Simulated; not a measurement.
Records of electronic-structure calculations.

λ, α²F and ρ(T) of Pb (Fm-3m). Symmetry: Fm-3m, No. 225, cubic system. The conventional cell has a = 5.031 Å, b = 5.031 Å, c = 5.031 Å, α = 90.00°, β = 90.00°, γ = 90.00°. Nearest to Pb lie 12 Pb at 3.56 Å. The calculation used DFT PBE, scalar-relativistic, plane waves, PAW, with cutoff 420 eV, 12×12×12 k-mesh, Methfessel-Paxton occupations, smearing width 0.2 eV, 20×20×20 scattering mesh, 4×4×4 q-mesh in one of its runs. The run is PBE, q 4×4×4, k 12×12×12, scattering 20×20×20, the coupling constant λ is 1.12 and the log mean phonon energy ħω_log is 5.21 meV. The states at the Fermi level are 0.262 states/eV/spin/cell. The resistivity at 300 K is 13.4 μΩ cm and the Drude plasma energy is 8.99 eV. The resistivity times mean free path is 8.45 × 10⁻¹⁶ Ω m². The Hall coefficient at 300 K is 6.8 × 10⁻¹¹ m³/C, the change between its two finest scattering meshes is λ 4 %, resistivity at 300 K 3 % and the time of that run is 3.7 min. It took 7 runs, 5.4 min in all on 4 threads of Arm Neoverse V1, shared host (the runs of this entry). On the last rung that gave a resistivity at the base settings (q 4×4×4, k 12×12×12, scattering 20×20×20), Pb (Fm-3m) has λ = 1.1 and a phonon-limited resistivity of 13.4 μΩ cm at 300 K. The Sommerfeld coefficient follows from γ = (π²/3) k_B² N(E_F)(1 + λ) with both spins counted, 2.62 with the factor and 1.24 without (mJ/(mol K²), run with q 4×4×4, k 12×12×12, scattering 20×20×20). The program's warnings: eigensolver not converged. No spin–orbit coupling, which matters for Pb. Rows over the melting point describe no crystal. The imaginary mode of the coarsest meshes is gone at the same wavevector on the finer ones. In the run quoted no mode is imaginary at the wavevectors of the 4×4×4 mesh; another run of the session found or stopped at an imaginary mode. Only scattering by harmonic phonons counts; impurities, grain boundaries and thermal expansion are left out.

[Hosts, paths, dates, database ids (printed as entryN), source tags and the programs' standing remarks are cut or masked in the printed files.]
